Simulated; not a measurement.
# The substitutional impurity P_C in C (Fd-3m) at charge −1

How does the lattice of C (Fd-3m) respond to P_C at charge −1, and which states lie at the filling edge? The model is a cell of 128 host atoms with 1 C taken out and 1 P put in.

Calculated with an electronic-structure code; plane-wave PAW DFT, PBEsol; relaxation and single points of a defect supercell at fixed charge in a uniform background.

**1. Starting point**

The cell holds 128 atoms: 127 C and 1 P. Cell: a = 10.052 Å, b = 10.052 Å, c = 10.052 Å, α = 60.0°, β = 60.0°, γ = 60.0°. It derives from C (space group Fd-3m). Nearest the centre at fractional (0.500, 0.500, 0.500): P85 at 0.00 Å, C86 at 1.54 Å, C54 at 1.54 Å, C78 at 1.54 Å, C84 at 1.54 Å, C53 at 2.51 Å, C55 at 2.51 Å, C83 at 2.51 Å. The cell carries charge −1.

Screening for the image-charge correction: ε∞ = 5.87, ε0 = 5.87, from a response run on this crystal (DFPT, PBEsol) at that run's own cell.

The cell's shortest repeat is 10.1 Å.

**2. Relaxation, PBEsol**

Random displacements of about 0.05 Å break the site symmetry at the start, so that the relaxation can reach a distorted minimum if there is one. Forces are taken at one point at (¼, ¼, ¼). The cell holds 1 electron more than the neutral one, with a uniform background that keeps it neutral on the whole.

Contents of qm1.relax/input.yaml:

```yaml
crystal:
  lattice:
    - [0.0, 1.77688093, 1.77688093]
    - [1.77688093, 0.0, 1.77688093]
    - [1.77688093, 1.77688093, 0.0]
  atoms:
    - { symbol: C, position: [0.0, 0.0, 0.0] }
    - { symbol: C, position: [0.25, 0.25, 0.25] }
  supercell: [4, 4, 4]
  defects: [{ substitution: { at: 84, symbol: P } }]
total_charge: -1
basis:
  ecutwfc: 420
  xc_grid: 2
hamiltonian:
  xc: pbesol
  pseudopotentials: { kind: paw, paw: { folder: soft_1 }, xc_functional: pbe }
kpoints:
  mp_grid: { grid: [1, 1, 1], shift: [0.25, 0.25, 0.25] }
scf:
  occupations: { method: fixed }
  max_iter: 60
output:
  forces: true
  charged_corrections: { epsilon: 5.87, static_epsilon: 5.87 }
relax:
  f_tol: 0.02
  max_steps: 80
  random_displacement: { amplitude: 0.05, seed: 505 }
checkpoint:
  write: "../qm1.relax.run"
  compress: false
  write_wavefunctions: true
  write_every: 100000
```

On the command line:

```
dft run input.yaml --threads 4 --pin off --max-ram 7536MiB --backend cpu --events-out ev --progress --plain --runs-dir out
```

Numbers of over 12 decimals in the logs are rounded to 6 here.

Output:

```text
[... repeated set-up lines and file paths are left out, and long positions are rounded to six places ...]
Engine: dft, aarch64-unknown-linux-gnu
Pseudopotentials: kind: paw
Pseudopotential: C, paw, valence charge 4, recommended cutoff 420 eV (normal), soft_1/C.paw
Pseudopotential: P, paw, valence charge 5, recommended cutoff 420 eV (normal), soft_1/P.paw
Functional definition: PBEsol
  exchange = pbesol_x
  correlation = pbesol_c
Crystal: 128 atoms, lattice volume = 718.100 Å³
Basis set: ecut = 420 eV, 14163 PW (Γ), exchange–correlation on 144×144×144 points (8 copies of the dense FFT grid, shifted against one another)
Bands: 385, of which v1, the nominal top of the filled ones, is band 257 counted from 1 (256 counted from 0)
Symmetry: 1 space group operations
k-points: 1
Non-local potential: C, projectors of the file, l = 0: 2, l = 1: 2, l = 2: 1
Non-local potential: P, projectors of the file, l = 0: 2, l = 1: 2, l = 2: 1
PAW form: soft (Blöchl's): semilocal exchange-correlation on the pseudo side does not see the compensation charge
PAW frozen core: C, regenerated for the run's functional, and the local potential with it (the file was generated under x = pbe(κ = 0.804, μ = 0.219515), c = pbe(β = 0.066725))
PAW frozen core: P, regenerated for the run's functional, and the local potential with it (the file was generated under x = pbe(κ = 0.804, μ = 0.219515), c = pbe(β = 0.066725))
PAW one-centre angular grid: C, 110 points (default); XC on 64 Gauss nodes
PAW one-centre angular grid: P, 110 points (default); XC on 64 Gauss nodes
Initial density: superposition of atomic densities (chi_scale 0.1, normalization cell, long waves kept (reshape's long-wave potential 0.11 eV rms))
Initial wavefunctions: pseudopotential atomic-orbital guess
Functional: x = pbesol(κ = 0.804, μ = 0.123457), c = pbesol(β = 0.046)
SCF iter   1: F=—  HF=-32067.984640 eV  |F-HF|=—  |Δ(HF+E_count)|=         —  Δρ=1.43e-1  dr2=1.06e2  ethr=3.10e-3  ⟨swp⟩=5.0  Hψ=1307  notcnv=0  defer=124
preconditioner: auto → Resta (q_TF=auto, 2.580 Å⁻¹)  ε∞=4.3  [insulator: Δε(μ)=0.093 eV  Ē_g=17.226 eV  n_scr=180 (ndim 8)  ℏωp=31.4 eV  f_vac=0.000  ε∞_Penn≈4.3]
SCF iter   2: F=—  HF=-32039.420572 eV  |F-HF|=—  |Δ(HF+E_count)|=    2.86e1  Δρ=7.69e-2  dr2=3.07e1  ethr=3.10e-3  ⟨swp⟩=3.0  Hψ=661  notcnv=0  defer=123
SCF iter   3: F=—  HF=-32028.475031 eV  |F-HF|=—  |Δ(HF+E_count)|=    1.09e1  Δρ=1.68e-2  dr2=3.86e0  ethr=3.10e-3  ⟨swp⟩=3.0  Hψ=535  notcnv=0  defer=124
SCF iter   4: F=—  HF=-32027.773057 eV  |F-HF|=—  |Δ(HF+E_count)|=   7.02e-1  Δρ=7.05e-3  dr2=3.67e-1  ethr=7.51e-4  ⟨swp⟩=3.0  Hψ=401  notcnv=0  defer=125
SCF iter   5: F=—  HF=-32027.835466 eV  |F-HF|=—  |Δ(HF+E_count)|=   6.24e-2  Δρ=7.59e-3  dr2=7.55e-1  ethr=7.15e-5  ⟨swp⟩=4.0  Hψ=528  notcnv=0  defer=126
SCF iter   6: F=—  HF=-32027.766609 eV  |F-HF|=—  |Δ(HF+E_count)|=   6.89e-2  Δρ=1.63e-3  dr2=3.23e-2  ethr=7.15e-5  ⟨swp⟩=3.0  Hψ=365  notcnv=0  defer=126
SCF iter   7: F=—  HF=-32027.761736 eV  |F-HF|=—  |Δ(HF+E_count)|=   4.87e-3  Δρ=7.79e-4  dr2=4.63e-3  ethr=6.28e-6  ⟨swp⟩=3.0  Hψ=396  notcnv=0  defer=126
SCF iter   8: F=—  HF=-32027.760408 eV  |F-HF|=—  |Δ(HF+E_count)|=   1.33e-3  Δρ=3.68e-4  dr2=1.79e-3  ethr=9.01e-7  ⟨swp⟩=3.0  Hψ=688  notcnv=0  defer=126
SCF iter   9: F=—  HF=-32027.760227 eV  |F-HF|=—  |Δ(HF+E_count)|=   1.82e-4  Δρ=1.91e-4  dr2=3.12e-4  ethr=3.48e-7  ⟨swp⟩=3.0  Hψ=492  notcnv=0  defer=126
SCF iter  10: F=—  HF=-32027.760204 eV  |F-HF|=—  |Δ(HF+E_count)|=   2.27e-5  Δρ=9.03e-5  dr2=6.11e-5  ethr=6.07e-8  ⟨swp⟩=2.0  Hψ=266  notcnv=0  defer=126
SCF iter  11: F=—  HF=-32027.760197 eV  |F-HF|=—  |Δ(HF+E_count)|=   6.76e-6  Δρ=3.93e-5  dr2=1.39e-5  ethr=1.19e-8  ⟨swp⟩=3.0  Hψ=568  notcnv=0  defer=126
SCF iter  12: F=-32027.760196 eV  HF=-32027.760196 eV  |F-HF|=3.84e-7  |Δ(HF+E_count)|=   8.44e-7  Δρ=9.84e-6  dr2=6.61e-7  ethr=1.95e-9  ⟨swp⟩=3.0  Hψ=692  notcnv=0
SCF 1 converged in 12 iterations: F = -32027.760196 eV  dr2 = 6.61e-7
  greatest PAW one-centre occupation: 0.833 electrons in one spin orbital (limit 2), on the P atom at site 84 (counted from 0), in its partial waves of l = 0
relax step   1: F+E_penalty+E_count = -32027.76019587 eV  Δ(F+E_penalty+E_count) = +0.000e0 eV  max|allowed force component| = 9.665e0 eV/Å  Δτ_max = 0.0000 Å  (12 SCF iters, dr2 threshold 1.00e-5 eV, accepted)
[... the SCF cycles and remarks between the steps are left out from here to the last step ...]
relax step   2: F+E_penalty+E_count = -32035.76300773 eV  Δ(F+E_penalty+E_count) = -8.003e0 eV  max|allowed force component| = 4.779e0 eV/Å  Δτ_max = 0.0953 Å  (6 SCF iters, dr2 threshold 1.00e-4 eV, accepted)
relax step   3: F+E_penalty+E_count = -32036.70299672 eV  Δ(F+E_penalty+E_count) = -9.400e-1 eV  max|allowed force component| = 5.003e0 eV/Å  Δτ_max = 0.2000 Å  (6 SCF iters, dr2 threshold 1.00e-4 eV, accepted)
relax step   4: F+E_penalty+E_count = -32037.89402712 eV  Δ(F+E_penalty+E_count) = -1.191e0 eV  max|allowed force component| = 1.070e0 eV/Å  Δτ_max = 0.1977 Å  (5 SCF iters, dr2 threshold 1.00e-4 eV, accepted)
relax step   5: F+E_penalty+E_count = -32037.40622618 eV  Δ(F+E_penalty+E_count) = +4.878e-1 eV  max|allowed force component| = 2.399e0 eV/Å  Δτ_max = 0.2000 Å  (5 SCF iters, dr2 threshold 7.16e-5 eV, rejected (line search))
relax step   6: F+E_penalty+E_count = -32037.98953110 eV  Δ(F+E_penalty+E_count) = -9.550e-2 eV  max|allowed force component| = 1.866e-1 eV/Å  Δτ_max = 0.0425 Å  (8 SCF iters, accepted)
relax step   7: F+E_penalty+E_count = -32037.99393883 eV  Δ(F+E_penalty+E_count) = -4.408e-3 eV  max|allowed force component| = 7.537e-2 eV/Å  Δτ_max = 0.0065 Å  (4 SCF iters, dr2 threshold 2.18e-6 eV, accepted)
relax step   8: F+E_penalty+E_count = -32037.99462597 eV  Δ(F+E_penalty+E_count) = -6.871e-4 eV  max|allowed force component| = 3.500e-2 eV/Å  Δτ_max = 0.0032 Å  (5 SCF iters, accepted)
relax step   9: F+E_penalty+E_count = -32037.99487740 eV  Δ(F+E_penalty+E_count) = -2.514e-4 eV  max|allowed force component| = 2.723e-2 eV/Å  Δτ_max = 0.0025 Å  (5 SCF iters, accepted)
relax step  10: F+E_penalty+E_count = -32037.99497970 eV  Δ(F+E_penalty+E_count) = -1.023e-4 eV  max|allowed force component| = 2.168e-2 eV/Å  Δτ_max = 0.0014 Å  (5 SCF iters, accepted)
relax step  11: F+E_penalty+E_count = -32037.99517319 eV  Δ(F+E_penalty+E_count) = -1.935e-4 eV  max|allowed force component| = 2.842e-2 eV/Å  Δτ_max = 0.0031 Å  (5 SCF iters, accepted)
relax step  12: F+E_penalty+E_count = -32037.99543233 eV  Δ(F+E_penalty+E_count) = -2.591e-4 eV  max|allowed force component| = 4.462e-2 eV/Å  Δτ_max = 0.0061 Å  (5 SCF iters, dr2 threshold 5.12e-7 eV, accepted)
relax step  13: F+E_penalty+E_count = -32037.99561048 eV  Δ(F+E_penalty+E_count) = -1.781e-4 eV  max|allowed force component| = 2.844e-2 eV/Å  Δτ_max = 0.0025 Å  (4 SCF iters, dr2 threshold 1.99e-6 eV, accepted)
SCF iter   1: F=—  HF=-32037.996509 eV  |F-HF|=—  |Δ(HF+E_count)|=         —  Δρ=2.67e-4  dr2=4.94e-4  ethr=1.72e-6  ⟨swp⟩=5.0  Hψ=748  notcnv=0  defer=126
SCF iter   2: F=—  HF=-32037.996418 eV  |F-HF|=—  |Δ(HF+E_count)|=   9.18e-5  Δρ=1.17e-4  dr2=5.92e-5  ethr=9.61e-8  ⟨swp⟩=2.0  Hψ=394  notcnv=0  defer=123
SCF iter   3: F=—  HF=-32037.995686 eV  |F-HF|=—  |Δ(HF+E_count)|=   7.32e-4  Δρ=3.10e-5  dr2=4.73e-6  ethr=1.15e-8  ⟨swp⟩=2.0  Hψ=419  notcnv=0  defer=123
SCF iter   4: F=—  HF=-32037.995685 eV  |F-HF|=—  |Δ(HF+E_count)|=   9.76e-7  Δρ=5.39e-6  dr2=1.38e-7  ethr=9.20e-10  ⟨swp⟩=2.0  Hψ=502  notcnv=0  defer=123
SCF iter   5: F=-32037.995685 eV  HF=-32037.995685 eV  |F-HF|=6.16e-9  |Δ(HF+E_count)|=   1.25e-9  Δρ=1.31e-6  dr2=1.41e-8  ethr=1.95e-11  ⟨swp⟩=4.0  Hψ=904  notcnv=0
SCF 14 converged in 5 iterations: F = -32037.995685 eV  dr2 = 1.41e-8
relax step  14: F+E_penalty+E_count = -32037.99568471 eV  Δ(F+E_penalty+E_count) = -7.423e-5 eV  max|allowed force component| = 9.451e-3 eV/Å  Δτ_max = 0.0022 Å  (5 SCF iters, accepted)
NSCF: frozen V_eff on 1 k-points
the band table was solved once a step of the walk had ended and its energy, with any forces and stress, was formed, with the checks that follow a solve (1811 applications of the Hamiltonian). They found nothing against the state; [...]
SCF converged after 5 iterations
Free energy (F): -32037.995685 eV
Harris-Foulkes:  -32037.995685 eV  (|F-HF|=6.16e-9)
Internal energy: -32037.995685 eV  (E = F + TS)
E sigma→0 (E₀):  -32037.995685 eV
Fermi energy:    17.828749 eV
--- Per-component energies (eV) ---
  E_band       = 2374.301055
  E_kinetic    = 11587.033218
  E_local      = -6936.080578  (includes V_loc(G=0)·N_el)
  E_nonlocal   = 2959.961360
  E_hartree    = 1667.189925
  E_xc         = -6127.478958
  E_vxc        = -7564.741995  (∫ρ·V_xc dr)
  E_paw        = -12750.992699  (= ΣΔE_a)
  E_vpaw       = -1006.252971  (= ΣTr[D̂ρ^β])
  E_aug_tail   = 0.002601  (compensation charges beyond the density's cutoff)
  E_ewald      = -22440.356411
  E_core_change = 2.725858  (= ΣΔE_core)
  E_smearing   = -0.000000  (= −TS)
  E_closure    = -0.000000  (closes the sum)
  E_deformation_potential = -21.976700  (in the stress; not in F)
  Σ components = -32037.995685   (vs F -32037.995685, Δ=0.00e0)
--- Forces (eV/Å), atoms counted from 1 ---
  atom   1  C      0.00591560     0.00202982     0.00188143
  atom   2  C      0.00240349    -0.00330027    -0.00292435
  [... 50 atoms left out ...]
  atom  53  C     -0.00052274    -0.00058595     0.00022646
  atom  54  C     -0.00477239    -0.00173202     0.00297694
  atom  55  C     -0.00184293     0.00024010    -0.00116688
  [... 5 atoms left out ...]
  atom  61  C     -0.00705360    -0.00247133    -0.00082804
  [... 16 atoms left out ...]
  atom  78  C     -0.00729005    -0.00849715    -0.00313328
  atom  79  C     -0.00208627     0.00075807    -0.00894611
  [... 4 atoms left out ...]
  atom  84  C      0.00169401     0.00456355    -0.00515419
  atom  85  P      0.00669756    -0.00151138     0.00918985
  atom  86  C      0.00013234    -0.00940040     0.00945100
  atom  87  C      0.00364506     0.00122907     0.00392723
  [... 41 atoms left out ...]
  max |Σ_I F_I| component: 1.75e-5 eV/Å
--- Charged-cell corrections in eV (Makov–Payne, q = -1.000 e, ε = 5.870) ---
  F (periodic)     = -32037.995685  (uncorrected; the corrections below are reported, never added to it)
  E_corr1          = +0.395605  (monopole, q²α_M/2εL)
  F Makov-Payne    = -32037.600080  (F + E_corr1; no measured alignment; for a localised charge, not one spread in a band: unchecked)
  no potential alignment in this run, which stands beside a crystal: run the host's input off dft write-host-input, and read the two finished runs by dft place-levels (neither reads a slab, a wire or a sheet, whose cell leaves a vacuum)
--- Band table (eV) ---
  k-point 0: bands = ["-7.9672", "-7.0957", "-6.5284", "-6.5220", [... 377 left out ...] "24.5242", "24.5903", "24.5940", "24.6359"]
--- Relaxed structure (14 steps of the walk, 13 accepted, 0 SCFs on fresh bases) ---
  F+E_penalty+E_count = -32037.99568471 eV   max|allowed force component| = 9.451e-3 eV/Å
  atoms:
    - { symbol: C, position: [0.000405, -7.83279729137256e-6, -0.000444] }
    - { symbol: C, position: [0.063098, 0.062039, 0.062253] }
    [... 50 atoms left out ...]
    - { symbol: C, position: [0.244878, 0.498966, 0.502409] }
    - { symbol: C, position: [0.291925, 0.566018, 0.572745] }
    - { symbol: C, position: [0.244117, 0.498575, 0.755526] }
    [... 5 atoms left out ...]
    - { symbol: C, position: [0.247049, 0.750957, 0.501089] }
    [... 16 atoms left out ...]
    - { symbol: C, position: [0.567863, 0.296334, 0.567049] }
    - { symbol: C, position: [0.500402, 0.246504, 0.751808] }
    [... 4 atoms left out ...]
    - { symbol: C, position: [0.573552, 0.566042, 0.291093] }
    - { symbol: P, position: [0.495910, 0.510205, 0.495088] }
    - { symbol: C, position: [0.569684, 0.568107, 0.568899] }
    - { symbol: C, position: [0.501781, 0.499518, 0.752731] }
    [... 41 atoms left out ...]
```

Elapsed: 2.5 min, on 4 threads of Arm Neoverse V2, shared host; peak memory 1.8 GiB.

Step by step:

| step | energy less that of the first step (eV) | largest force component (eV/Å) |
| --- | --- | --- |
| 1 | 0.0000 | 9.6647 |
| 2 | -8.0028 | 4.7787 |
| 3 | -8.9428 | 5.0030 |
| 4 | -10.1338 | 1.0701 |
| 5 | -9.6460 | 2.3989 |
| 6 | -10.2293 | 0.1866 |
| 7 | -10.2337 | 0.0754 |
| 8 | -10.2344 | 0.0350 |
| 9 | -10.2347 | 0.0272 |
| 10 | -10.2348 | 0.0217 |
| 11 | -10.2350 | 0.0284 |
| 12 | -10.2352 | 0.0446 |
| 13 | -10.2354 | 0.0284 |
| 14 | -10.2355 | 0.0095 |

Relaxation step 5 was tried and not accepted.

The atoms that moved most (Å, from the sites as typed, ahead of the random displacement, the mean shift of all atoms taken out):

| atom | dx | dy | dz | length |
| --- | --- | --- | --- | --- |
| C84 | -0.122 | -0.076 | 0.103 | 0.177 |
| C54 | 0.103 | -0.076 | -0.122 | 0.177 |
| C86 | 0.090 | 0.094 | 0.090 | 0.158 |
| C78 | -0.078 | 0.068 | -0.078 | 0.129 |
| P85 | 0.042 | -0.066 | 0.042 | 0.089 |
| C55 | 0.034 | -0.005 | -0.053 | 0.063 |
| C115 | -0.053 | -0.005 | 0.034 | 0.063 |
| C53 | 0.015 | -0.022 | -0.045 | 0.052 |

The largest force component ends at 0.0095 eV/Å, within the tolerance of 0.02 eV/Å. The energy fell by 10.24 eV, counted from the randomly displaced start.

Neighbours of P85 at the end:

| atom | distance (Å) |
| --- | --- |
| C54 | 1.678 |
| C84 | 1.678 |
| C86 | 1.689 |
| C78 | 1.755 |
| C61 | 2.461 |
| C91 | 2.462 |
| C93 | 2.475 |
| C83 | 2.545 |
| C53 | 2.545 |
| C87 | 2.567 |
| C117 | 2.567 |
| C55 | 2.576 |
| C115 | 2.576 |

[end of part 1 of 2]

[Logs are printed without paths, hosts, clocks, repeated set-up lines and the standing remarks that a program may print on its own settings, such as how far it seeks lower states.]

[Hosts, paths, dates, database ids (printed as entryN), source tags and the programs' standing remarks are cut or masked in the printed files.]

[A defect's name tells the site on which it was built; relaxed atoms can leave that site.]

[For some hosts the program warned that the k-mesh of the response run may be too coarse for force constants and the static dielectric constant; such warnings are not shown here.]
